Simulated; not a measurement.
# RbIO3 (R3m): H_i (bond centre, by O), q = 0

Wanted: the geometry of H_i (bond centre, by O) at charge 0 in RbIO3 (R3m), and the states that it brings. We take a cell of 60 host atoms with 1 H put in.

Program: an electronic-structure code. Level of theory: plane-wave PAW DFT, PBEsol; relaxation and single points of a defect supercell. Results are calculated unless marked as measured.

### 1. The starting structure

The cell holds 61 atoms: 12 Rb, 12 I, 36 O and 1 H. Cell: a = 10.058 Å, b = 10.058 Å, c = 12.619 Å, α = 71.7°, β = 71.7°, γ = 65.8°. It derives from RbIO3 (space group R3m). Nearest the centre at fractional (0.509, 0.437, 0.318): H61 at 0.00 Å, I11 at 0.91 Å, O23 at 0.93 Å, O14 at 2.17 Å, O29 at 2.17 Å, O30 at 2.81 Å, O17 at 2.81 Å, Rb5 at 3.39 Å.

Screening for the image-charge correction: ε∞ = (4.11, 4.11, 3.51), ε0 = (9.15, 9.15, 7.48), from a response run on this crystal (DFPT, PBEsol) at that run's own cell.

The cell's shortest repeat is 10.1 Å.

The run is spin-polarised, with the moment locked to 1 μB.

### 2. Relaxing the atoms, PBEsol

Each atom starts 0.05 Å or so off its site in a random direction. Forces are taken at one point at (¼, ¼, ¼). The electron count is odd, so at least one spin is unpaired; this run locks the moment at 1 μB.

File q0_M1.relax/input.yaml:

```yaml
crystal:
  lattice:
    - [-3.1548727, 5.46439986, 7.83265126]
    - [6.3097454, 5.0e-08, 7.8326513]
    - [6.3097454, 10.92879962, -7.0e-08]
  atoms:
    - { symbol: Rb, position: [0.2571769, 0.2571769, 0.37141155] }
    - { symbol: Rb, position: [0.2571769, 0.59051023, 0.03807822] }
    - { symbol: Rb, position: [0.2571769, 0.92384356, 0.20474488] }
    - { symbol: Rb, position: [0.7571769, 0.09051023, 0.28807822] }
    - { symbol: Rb, position: [0.7571769, 0.42384356, 0.45474488] }
    - { symbol: Rb, position: [0.7571769, 0.7571769, 0.12141155] }
    - { symbol: I, position: [0.00137521, 0.00137521, 0.49931239] }
    - { symbol: I, position: [0.00137521, 0.33470854, 0.16597906] }
    - { symbol: I, position: [0.00137521, 0.66804188, 0.33264573] }
    - { symbol: I, position: [0.50137521, 0.16804188, 0.08264573] }
    - { symbol: I, position: [0.50137521, 0.50137521, 0.24931239] }
    - { symbol: I, position: [0.50137521, 0.83470854, 0.41597906] }
    - { symbol: O, position: [0.29807874, 0.26011985, 0.11045035] }
    - { symbol: O, position: [0.29807874, 0.59345319, 0.27711702] }
    - { symbol: O, position: [0.29807874, 0.92678652, 0.44378368] }
    - { symbol: O, position: [0.79807874, 0.09345319, 0.02711702] }
    - { symbol: O, position: [0.79807874, 0.42678652, 0.19378368] }
    - { symbol: O, position: [0.79807874, 0.76011985, 0.36045035] }
    - { symbol: O, position: [0.01960958, 0.20525569, 0.3045491] }
    - { symbol: O, position: [0.01960958, 0.53858902, 0.47121577] }
    - { symbol: O, position: [0.01960958, 0.87192235, 0.13788244] }
    - { symbol: O, position: [0.51960958, 0.03858902, 0.22121577] }
    - { symbol: O, position: [0.51960958, 0.37192235, 0.38788244] }
    - { symbol: O, position: [0.51960958, 0.70525569, 0.0545491] }
    - { symbol: O, position: [0.01960958, 0.20525569, 0.08301827] }
    - { symbol: O, position: [0.01960958, 0.53858902, 0.24968493] }
    - { symbol: O, position: [0.01960958, 0.87192235, 0.4163516] }
    - { symbol: O, position: [0.51960958, 0.03858902, -0.00031507] }
    - { symbol: O, position: [0.51960958, 0.37192235, 0.1663516] }
    - { symbol: O, position: [0.51960958, 0.70525569, 0.33301827] }
    - { symbol: Rb, position: [0.2571769, 0.2571769, 0.87141155] }
    - { symbol: Rb, position: [0.2571769, 0.59051023, 0.53807822] }
    - { symbol: Rb, position: [0.2571769, 0.92384356, 0.70474488] }
    - { symbol: Rb, position: [0.7571769, 0.09051023, 0.78807822] }
    - { symbol: Rb, position: [0.7571769, 0.42384356, 0.95474488] }
    - { symbol: Rb, position: [0.7571769, 0.7571769, 0.62141155] }
    - { symbol: I, position: [0.00137521, 0.00137521, 0.99931239] }
    - { symbol: I, position: [0.00137521, 0.33470854, 0.66597906] }
    - { symbol: I, position: [0.00137521, 0.66804188, 0.83264573] }
    - { symbol: I, position: [0.50137521, 0.16804188, 0.58264573] }
    - { symbol: I, position: [0.50137521, 0.50137521, 0.74931239] }
    - { symbol: I, position: [0.50137521, 0.83470854, 0.91597906] }
    - { symbol: O, position: [0.29807874, 0.26011985, 0.61045035] }
    - { symbol: O, position: [0.29807874, 0.59345319, 0.77711702] }
    - { symbol: O, position: [0.29807874, 0.92678652, 0.94378368] }
    - { symbol: O, position: [0.79807874, 0.09345319, 0.52711702] }
    - { symbol: O, position: [0.79807874, 0.42678652, 0.69378368] }
    - { symbol: O, position: [0.79807874, 0.76011985, 0.86045035] }
    - { symbol: O, position: [0.01960958, 0.20525569, 0.8045491] }
    - { symbol: O, position: [0.01960958, 0.53858902, 0.97121577] }
    - { symbol: O, position: [0.01960958, 0.87192235, 0.63788244] }
    - { symbol: O, position: [0.51960958, 0.03858902, 0.72121577] }
    - { symbol: O, position: [0.51960958, 0.37192235, 0.88788244] }
    - { symbol: O, position: [0.51960958, 0.70525569, 0.5545491] }
    - { symbol: O, position: [0.01960958, 0.20525569, 0.58301827] }
    - { symbol: O, position: [0.01960958, 0.53858902, 0.74968493] }
    - { symbol: O, position: [0.01960958, 0.87192235, 0.9163516] }
    - { symbol: O, position: [0.51960958, 0.03858902, 0.49968493] }
    - { symbol: O, position: [0.51960958, 0.37192235, 0.6663516] }
    - { symbol: O, position: [0.51960958, 0.70525569, 0.83301827] }
    - { symbol: H, position: [0.509396, 0.436964, 0.317734] }
  host:
    repeats: [1, 1, 2]
    atoms:
      - { symbol: Rb, position: [0.2571769, 0.2571769, 0.7428231] }
      - { symbol: Rb, position: [0.2571769, 0.59051023, 0.07615644] }
      # ... 28 more atoms of the perfect host
basis:
  ecutwfc: 420
  xc_grid: 2
hamiltonian:
  xc: pbesol
kpoints:
  mp_grid: { grid: [1, 1, 1], shift: [0.25, 0.25, 0.25] }
magnetization:
  spin_polarized: true
  initial_magnetization: 1
  spin_locking: { lock_magnetization: hard }
scf:
  occupations: { method: fixed }
  max_iter: 80
output:
  forces: true
  charged_corrections:
    epsilon: [4.11, 4.11, 3.51]
    static_epsilon: [9.15, 9.15, 7.48]
    defect_position: [0.509396, 0.436964, 0.317734]
relax:
  f_tol: 0.02
  max_steps: 80
  random_displacement: { amplitude: 0.05, seed: 8829 }
checkpoint:
  write: "../q0_M1.relax.run"
  compress: false
  write_wavefunctions: true
  write_every: 100000
```

Command:

```
$ dft run input.yaml --threads 4 --pin off --max-ram 7536MiB --backend cpu --events-out ev --progress --plain --runs-dir out
```

Numbers of over 12 decimals in the logs are rounded to 6 here.

The program printed:

```text
[... repeated set-up lines and file paths are left out, and long positions are rounded to six places ...]
Engine: dft, aarch64-unknown-linux-gnu
Pseudopotentials: kind: paw
Pseudopotential: Rb, paw, valence charge 9, recommended cutoff 420 eV (normal), Rb.paw
Pseudopotential: I, paw, valence charge 17, recommended cutoff 420 eV (normal), I.paw
Pseudopotential: O, paw, valence charge 6, recommended cutoff 420 eV (normal), O.paw
Pseudopotential: H, paw, valence charge 1, recommended cutoff 420 eV (normal), H.paw
Functional definition: PBEsol
  exchange = pbesol_x
  correlation = pbesol_c
Crystal: 61 atoms, lattice volume = 1080.247 Å³
Basis set: ecut = 420 eV, 21113 PW (Γ), exchange–correlation on 144×144×180 points (8 copies of the dense FFT grid, shifted against one another)
Bands: 326, of which v1, the nominal top of the filled ones, is band 265 counted from 1 (264 counted from 0)
Symmetry: 1 space group operations
k-points: 1
Non-local potential: Rb, projectors of the file, l = 0: 3, l = 1: 2, l = 2: 2
Non-local potential: I, projectors of the file, l = 0: 2, l = 1: 2, l = 2: 2, l = 3: 2
Non-local potential: O, projectors of the file, l = 0: 2, l = 1: 2, l = 2: 1
Non-local potential: H, projectors of the file, l = 0: 2, l = 1: 1
PAW form: soft (Blöchl's): semilocal exchange-correlation on the pseudo side does not see the compensation charge
PAW frozen core: Rb, regenerated for the run's functional, and the local potential with it (the file was generated under x = pbe(κ = 0.804, μ = 0.219515), c = pbe(β = 0.066725))
PAW frozen core: I, regenerated for the run's functional, and the local potential with it (the file was generated under x = pbe(κ = 0.804, μ = 0.219515), c = pbe(β = 0.066725))
PAW frozen core: O, regenerated for the run's functional, and the local potential with it (the file was generated under x = pbe(κ = 0.804, μ = 0.219515), c = pbe(β = 0.066725))
PAW one-centre angular grid: Rb, 110 points (default); XC on 64 Gauss nodes
PAW one-centre angular grid: I, 590 points (default); XC on 64 Gauss nodes
PAW one-centre angular grid: O, 110 points (default); XC on 64 Gauss nodes
PAW one-centre angular grid: H, 110 points (default); XC on 64 Gauss nodes
Initial density: superposition of atomic densities (chi_scale 0.1, normalization cell, long waves kept (reshape's long-wave potential 0.05 eV rms))
Starting moments: Σ|m| = 1 μB on 61 of 61 sites
Initial wavefunctions: pseudopotential atomic-orbital guess
Functional: x = pbesol(κ = 0.804, μ = 0.123457), c = pbesol(β = 0.046)
SCF iter   1: F=—  HF=-147977.053342 eV  |F-HF|=—  |Δ(HF+E_count)|=         —  Δρ=3.82e-2 (↑3.81e-2 ↓3.82e-2)  dr2=1.10e2  dr2_m=2.14e-1  M=1.000 μB ∫|m|=1.048 μB  β_m=0.30  ethr=3.10e-3  ⟨swp⟩=5.0  Hψ=2104  notcnv=0  defer=116
preconditioner: auto → Resta (q_TF=auto, 2.422 Å⁻¹)  ε∞=3.7  [insulator: Δε(μ)=0.569 eV  Ē_g=13.104 eV  n_scr=254 (ndim 8)  ℏωp=21.4 eV  f_vac=0.013  ε∞_Penn≈3.7]
spin=Collinear: Resta preconditioning applied to the charge; magnetization (m = ρ↑ − ρ↓) channel mixes plain (no charge-response kernel on spin).
SCF iter   2: F=—  HF=-147953.275782 eV  |F-HF|=—  |Δ(HF+E_count)|=    2.38e1  Δρ=2.48e-2 (↑2.44e-2 ↓2.48e-2)  dr2=4.89e1  dr2_m=9.09e-2  M=1.000 μB ∫|m|=1.035 μB  β_m=0.53  ethr=3.10e-3  ⟨swp⟩=3.5  Hψ=1254  notcnv=0  defer=118
SCF iter   3: F=—  HF=-147933.426733 eV  |F-HF|=—  |Δ(HF+E_count)|=    1.98e1  Δρ=8.08e-3 (↑8.08e-3 ↓8.08e-3)  dr2=5.26e0  dr2_m=6.82e-3  M=1.000 μB ∫|m|=1.049 μB  β_m=0.56  ethr=3.10e-3  ⟨swp⟩=5.5  Hψ=1100  notcnv=0  defer=117
SCF iter   4: F=—  HF=-147931.599852 eV  |F-HF|=—  |Δ(HF+E_count)|=    1.83e0  Δρ=3.61e-3 (↑3.61e-3 ↓3.46e-3)  dr2=6.70e-1  dr2_m=1.72e-3  M=1.000 μB ∫|m|=1.058 μB  β_m=0.77  ethr=9.95e-4  ⟨swp⟩=3.0  Hψ=1038  notcnv=0  defer=119
SCF iter   5: F=—  HF=-147931.553415 eV  |F-HF|=—  |Δ(HF+E_count)|=   4.64e-2  Δρ=3.88e-3 (↑3.88e-3 ↓2.77e-3)  dr2=4.98e-1  dr2_m=1.06e-2  M=1.000 μB ∫|m|=1.069 μB  β_m=0.64  ethr=1.27e-4  ⟨swp⟩=5.5  Hψ=955  notcnv=0  defer=119
SCF iter   6: F=—  HF=-147931.469592 eV  |F-HF|=—  |Δ(HF+E_count)|=   8.38e-2  Δρ=8.34e-4 (↑8.07e-4 ↓8.34e-4)  dr2=3.22e-2  dr2_m=7.97e-5  M=1.000 μB ∫|m|=1.062 μB  β_m=0.66  ethr=9.42e-5  ⟨swp⟩=4.0  Hψ=1110  notcnv=0  defer=119
SCF iter   7: F=—  HF=-147931.465944 eV  |F-HF|=—  |Δ(HF+E_count)|=   3.65e-3  Δρ=2.77e-4 (↑2.77e-4 ↓2.69e-4)  dr2=2.84e-3  dr2_m=7.25e-6  M=1.000 μB ∫|m|=1.063 μB  β_m=0.68  ethr=6.09e-6  ⟨swp⟩=4.0  Hψ=946  notcnv=0  defer=119
SCF iter   8: F=—  HF=-147931.466288 eV  |F-HF|=—  |Δ(HF+E_count)|=   3.45e-4  Δρ=1.95e-4 (↑1.95e-4 ↓1.62e-4)  dr2=1.24e-3  dr2_m=2.07e-5  M=1.000 μB ∫|m|=1.063 μB  β_m=0.62  ethr=5.37e-7  ⟨swp⟩=2.0  Hψ=999  notcnv=0  defer=119
SCF iter   9: F=—  HF=-147931.466311 eV  |F-HF|=—  |Δ(HF+E_count)|=   2.28e-5  Δρ=5.45e-5 (↑5.45e-5 ↓5.22e-5)  dr2=1.00e-4  dr2_m=4.22e-7  M=1.000 μB ∫|m|=1.063 μB  β_m=0.64  ethr=2.35e-7  ⟨swp⟩=2.0  Hψ=913  notcnv=0  defer=119
SCF iter  10: F=—  HF=-147931.466382 eV  |F-HF|=—  |Δ(HF+E_count)|=   7.06e-5  Δρ=2.50e-5 (↑2.50e-5 ↓2.44e-5)  dr2=2.16e-5  dr2_m=1.13e-7  M=1.000 μB ∫|m|=1.063 μB  β_m=0.58  ethr=1.89e-8  ⟨swp⟩=2.0  Hψ=960  notcnv=0  defer=119
SCF iter  11: F=-147931.466392 eV  HF=-147931.466389 eV  |F-HF|=3.03e-6  |Δ(HF+E_count)|=   7.28e-6  Δρ=6.62e-6 (↑6.62e-6 ↓6.60e-6)  dr2=1.79e-6  dr2_m=9.36e-9  M=1.000 μB ∫|m|=1.063 μB  ethr=1.89e-9  ⟨swp⟩=4.0  Hψ=1990  notcnv=0
SCF 1 converged in 11 iterations: F = -147931.466392 eV  dr2 = 1.79e-6
  greatest PAW one-centre occupation: 1.001 electrons in one spin orbital (limit 2), on the I atom at site 10 (counted from 0), in its partial waves of l = 2
relax step   1: F+E_penalty+E_count = -147931.46639194 eV  Δ(F+E_penalty+E_count) = +0.000e0 eV  max|allowed force component| = 1.114e2 eV/Å  Δτ_max = 0.0000 Å  (11 SCF iters, dr2 threshold 1.00e-5 eV, accepted)
[... the SCF cycles and remarks between the steps are left out from here to the last step ...]
relax step   2: F+E_penalty+E_count = -147955.01438180 eV  Δ(F+E_penalty+E_count) = -2.355e1 eV  max|allowed force component| = 2.668e1 eV/Å  Δτ_max = 0.1950 Å  (7 SCF iters, dr2 threshold 1.00e-4 eV, accepted)
relax step   3: F+E_penalty+E_count = -147960.81025386 eV  Δ(F+E_penalty+E_count) = -5.796e0 eV  max|allowed force component| = 1.129e1 eV/Å  Δτ_max = 0.1962 Å  (8 SCF iters, dr2 threshold 1.00e-4 eV, accepted)
relax step   4: F+E_penalty+E_count = -147963.17130095 eV  Δ(F+E_penalty+E_count) = -2.361e0 eV  max|allowed force component| = 3.480e0 eV/Å  Δτ_max = 0.1944 Å  (8 SCF iters, dr2 threshold 1.00e-4 eV, accepted)
[...]
relax step  21: F+E_penalty+E_count = -147964.79152194 eV  Δ(F+E_penalty+E_count) = -1.593e-2 eV  max|allowed force component| = 5.955e-2 eV/Å  Δτ_max = 0.0980 Å  (10 SCF iters, accepted)
relax step  22: F+E_penalty+E_count = -147964.79990790 eV  Δ(F+E_penalty+E_count) = -8.386e-3 eV  max|allowed force component| = 9.743e-2 eV/Å  Δτ_max = 0.1000 Å  (9 SCF iters, dr2 threshold 4.45e-7 eV, accepted)
relax step  23: F+E_penalty+E_count = -147964.80568976 eV  Δ(F+E_penalty+E_count) = -5.782e-3 eV  max|allowed force component| = 2.138e-1 eV/Å  Δτ_max = 0.1441 Å  (8 SCF iters, dr2 threshold 2.18e-6 eV, accepted)
relax step  24: F+E_penalty+E_count = -147964.80967650 eV  Δ(F+E_penalty+E_count) = -3.987e-3 eV  max|allowed force component| = 1.482e-1 eV/Å  Δτ_max = 0.0240 Å  (5 SCF iters, dr2 threshold 4.57e-5 eV, accepted)
relax step  25: F+E_penalty+E_count = -147964.81385977 eV  Δ(F+E_penalty+E_count) = -4.183e-3 eV  max|allowed force component| = 7.402e-2 eV/Å  Δτ_max = 0.0581 Å  (7 SCF iters, dr2 threshold 1.06e-5 eV, accepted)
relax step  26: F+E_penalty+E_count = -147964.81643680 eV  Δ(F+E_penalty+E_count) = -2.577e-3 eV  max|allowed force component| = 1.016e-1 eV/Å  Δτ_max = 0.0860 Å  (9 SCF iters, dr2 threshold 1.37e-6 eV, accepted)
relax step  27: F+E_penalty+E_count = -147964.81784688 eV  Δ(F+E_penalty+E_count) = -1.410e-3 eV  max|allowed force component| = 5.641e-2 eV/Å  Δτ_max = 0.0152 Å  (7 SCF iters, dr2 threshold 2.57e-6 eV, accepted)
relax step  28: F+E_penalty+E_count = -147964.81854743 eV  Δ(F+E_penalty+E_count) = -7.005e-4 eV  max|allowed force component| = 2.993e-2 eV/Å  Δτ_max = 0.0137 Å  (7 SCF iters, dr2 threshold 9.81e-7 eV, accepted)
relax step  29: F+E_penalty+E_count = -147964.81880590 eV  Δ(F+E_penalty+E_count) = -2.585e-4 eV  max|allowed force component| = 2.134e-2 eV/Å  Δτ_max = 0.0089 Å  (8 SCF iters, accepted)
SCF iter   1: F=—  HF=-147964.819640 eV  |F-HF|=—  |Δ(HF+E_count)|=         —  Δρ=2.43e-4 (↑2.33e-4 ↓2.43e-4)  dr2=1.06e-3  dr2_m=2.19e-5  M=1.000 μB ∫|m|=1.080 μB  β_m=0.30  ethr=2.12e-6  ⟨swp⟩=5.0  Hψ=1319  notcnv=0  defer=119
SCF iter   2: F=—  HF=-147964.819521 eV  |F-HF|=—  |Δ(HF+E_count)|=   1.20e-4  Δρ=1.68e-4 (↑1.62e-4 ↓1.68e-4)  dr2=4.46e-4  dr2_m=1.18e-5  M=1.000 μB ∫|m|=1.080 μB  β_m=0.55  ethr=2.01e-7  ⟨swp⟩=2.0  Hψ=887  notcnv=0  defer=119
SCF iter   3: F=—  HF=-147964.819464 eV  |F-HF|=—  |Δ(HF+E_count)|=   5.62e-5  Δρ=5.95e-5 (↑5.73e-5 ↓5.95e-5)  dr2=1.26e-4  dr2_m=9.62e-7  M=1.000 μB ∫|m|=1.080 μB  β_m=0.50  ethr=8.44e-8  ⟨swp⟩=2.0  Hψ=899  notcnv=0  defer=119
SCF iter   4: F=—  HF=-147964.819435 eV  |F-HF|=—  |Δ(HF+E_count)|=   2.89e-5  Δρ=1.34e-5 (↑1.27e-5 ↓1.34e-5)  dr2=5.56e-6  dr2_m=8.05e-8  M=1.000 μB ∫|m|=1.080 μB  β_m=0.63  ethr=2.39e-8  ⟨swp⟩=2.0  Hψ=858  notcnv=0  defer=119
SCF iter   5: F=—  HF=-147964.818832 eV  |F-HF|=—  |Δ(HF+E_count)|=   6.03e-4  Δρ=6.85e-6 (↑6.59e-6 ↓6.85e-6)  dr2=1.92e-6  dr2_m=1.14e-8  M=1.000 μB ∫|m|=1.080 μB  β_m=0.63  ethr=1.05e-9  ⟨swp⟩=2.0  Hψ=939  notcnv=0  defer=119
SCF iter   6: F=—  HF=-147964.818832 eV  |F-HF|=—  |Δ(HF+E_count)|=   9.42e-8  Δρ=3.79e-6 (↑3.41e-6 ↓3.79e-6)  dr2=5.42e-7  dr2_m=2.53e-9  M=1.000 μB ∫|m|=1.080 μB  β_m=0.58  ethr=3.64e-10  ⟨swp⟩=2.0  Hψ=901  notcnv=0  defer=119
SCF iter   7: F=-147964.818832 eV  HF=-147964.818832 eV  |F-HF|=1.50e-8  |Δ(HF+E_count)|=   9.02e-9  Δρ=1.36e-6 (↑1.28e-6 ↓1.36e-6)  dr2=6.20e-8  dr2_m=5.29e-10  M=1.000 μB ∫|m|=1.080 μB  ethr=1.89e-11  ⟨swp⟩=3.0  Hψ=2074  notcnv=0
SCF 30 converged in 7 iterations: F = -147964.818832 eV  dr2 = 6.20e-8
relax step  30: F+E_penalty+E_count = -147964.81883244 eV  Δ(F+E_penalty+E_count) = -2.654e-5 eV  max|allowed force component| = 1.114e-2 eV/Å  Δτ_max = 0.0077 Å  (7 SCF iters, accepted)
NSCF: frozen V_eff on 1 k-points
the band table was solved once a step of the walk had ended and its energy, with any forces and stress, was formed, with the checks that follow a solve (3017 applications of the Hamiltonian). They found nothing against the state; [...]
SCF converged after 7 iterations
Stability checked in part: among states of this total moment the steps that led to this state did not find it unstable. No probe was made; neither looks for a lower state of another moment (fixed_total_moment; see scf.lower_state_search)
Magnetization: 1.0000 μB (265.0000 up, 264.0000 down)
Absolute magnetization: 1.0824 μB (∫|ρ↑−ρ↓|, with the PAW one-centre terms)
Spin contamination: 0.0016 ħ² per cell (⟨S²⟩ above its minimum at these occupations)
Per-site moments (μB) at R_I (Å): [(0.000316929, 1.155508), (0.000220936, 1.231556), (0.000870579, 1.240270), [... 58 left out ...]
Free energy (F): -147964.818832 eV
Harris-Foulkes:  -147964.818832 eV  (|F-HF|=1.50e-8)
Internal energy: -147964.818832 eV  (E = F + TS)
E sigma→0 (E₀):  -147964.818832 eV
Fermi energy:    7.010492 (↑ 7.010492, ↓ 5.588398) eV
--- Per-component energies (eV) ---
  E_band       = -5916.333074
  E_kinetic    = 10906.426588
  E_local      = -46302.946135  (includes V_loc(G=0)·N_el)
  E_nonlocal   = 2759.965903
  E_hartree    = 19990.059714
  E_xc         = -5717.782890
  E_vxc        = -6564.637576  (∫ρ·V_xc dr)
  E_paw        = -93125.054241  (= ΣΔE_a)
  E_vpaw       = -6695.346740  (= ΣTr[D̂ρ^β])
  E_aug_tail   = 0.087761  (compensation charges beyond the density's cutoff)
  E_ewald      = -36483.275652
  E_core_change = 7.700118  (= ΣΔE_core)
  E_smearing   = -0.000000  (= −TS)
  E_closure    = -0.000000  (closes the sum)
  Σ components = -147964.818832   (vs F -147964.818832, Δ=0.00e0)
--- Forces (eV/Å), atoms counted from 1 ---
  atom   1  Rb    -0.00161939     0.00306198    -0.00447599
  atom   2  Rb     0.00088033    -0.00061624    -0.00062765
  [... 1 atom left out ...]
  atom   4  Rb     0.00839706     0.00103695     0.00152220
  atom   5  Rb    -0.00122398    -0.00041325    -0.00278631
  [... 5 atoms left out ...]
  atom  11  I     -0.00527825     0.00704809    -0.00463789
  [... 2 atoms left out ...]
  atom  14  O      0.00911652    -0.00320992    -0.00203713
  [... 2 atoms left out ...]
  atom  17  O      0.00240653    -0.00123016    -0.00055098
  [... 5 atoms left out ...]
  atom  23  O      0.00487534     0.00276146     0.00070955
  [... 5 atoms left out ...]
  atom  29  O      0.00158351    -0.00065465     0.00186847
  atom  30  O     -0.00099420     0.00089333    -0.00080991
  [... 1 atom left out ...]
  atom  32  Rb     0.00300988     0.00154967     0.00325930
  [... 28 atoms left out ...]
  atom  61  H     -0.00781889     0.00774812     0.00521871
  max |Σ_I F_I| component: 1.03e-4 eV/Å
--- Band table (eV) ---
  k-point 0 ↑: bands = ["-41.2147", "-41.2126", "-41.1868", "-41.1859", [... 318 left out ...] "14.3993", "14.4296", "14.4581", "14.4873"]
  k-point 0 ↓: bands = ["-41.2145", "-41.2122", "-41.1869", "-41.1860", [... 318 left out ...] "14.4144", "14.4375", "14.4628", "14.5013"]
--- Relaxed structure (30 steps of the walk, 27 accepted, 0 SCFs on fresh bases) ---
  F+E_penalty+E_count = -147964.81883244 eV   max|allowed force component| = 1.114e-2 eV/Å
  atoms:
    - { symbol: Rb, position: [0.251804, 0.254506, 0.367466] }
    - { symbol: Rb, position: [0.257194, 0.595087, 0.028333] }
    [... 1 atom left out ...]
    - { symbol: Rb, position: [0.754200, 0.097304, 0.287405] }
    - { symbol: Rb, position: [0.752402, 0.422841, 0.451284] }
    [... 5 atoms left out ...]
    - { symbol: I, position: [0.492235, 0.525522, 0.232631] }
    [... 2 atoms left out ...]
    - { symbol: O, position: [0.300655, 0.546635, 0.321907] }
    [... 2 atoms left out ...]
    - { symbol: O, position: [0.796264, 0.431832, 0.190014] }
    [... 5 atoms left out ...]
    - { symbol: O, position: [0.525096, 0.327305, 0.416085] }
    [... 5 atoms left out ...]
    - { symbol: O, position: [0.512080, 0.390811, 0.152404] }
    - { symbol: O, position: [0.518782, 0.711389, 0.324166] }
    [... 1 atom left out ...]
    - { symbol: Rb, position: [0.253641, 0.599634, 0.546432] }
    [... 28 atoms left out ...]
    - { symbol: H, position: [0.416977, 0.380223, 0.422743] }
```

Wall time 13 min (4 threads of Arm Neoverse V2, shared host); peak memory 3.8 GiB.

(Part 1 of 2 ends here.)

[Logs are printed without paths, hosts, clocks, repeated set-up lines and the standing remarks that a program may print on its own settings, such as how far it seeks lower states.]

[Hosts, paths, dates, database ids (printed as entryN), source tags and the programs' standing remarks are cut or masked in the printed files.]

[A defect's name tells the site on which it was built; relaxed atoms can leave that site.]

[For some hosts the program warned that the k-mesh of the response run may be too coarse for force constants and the static dielectric constant; such warnings are not shown here.]
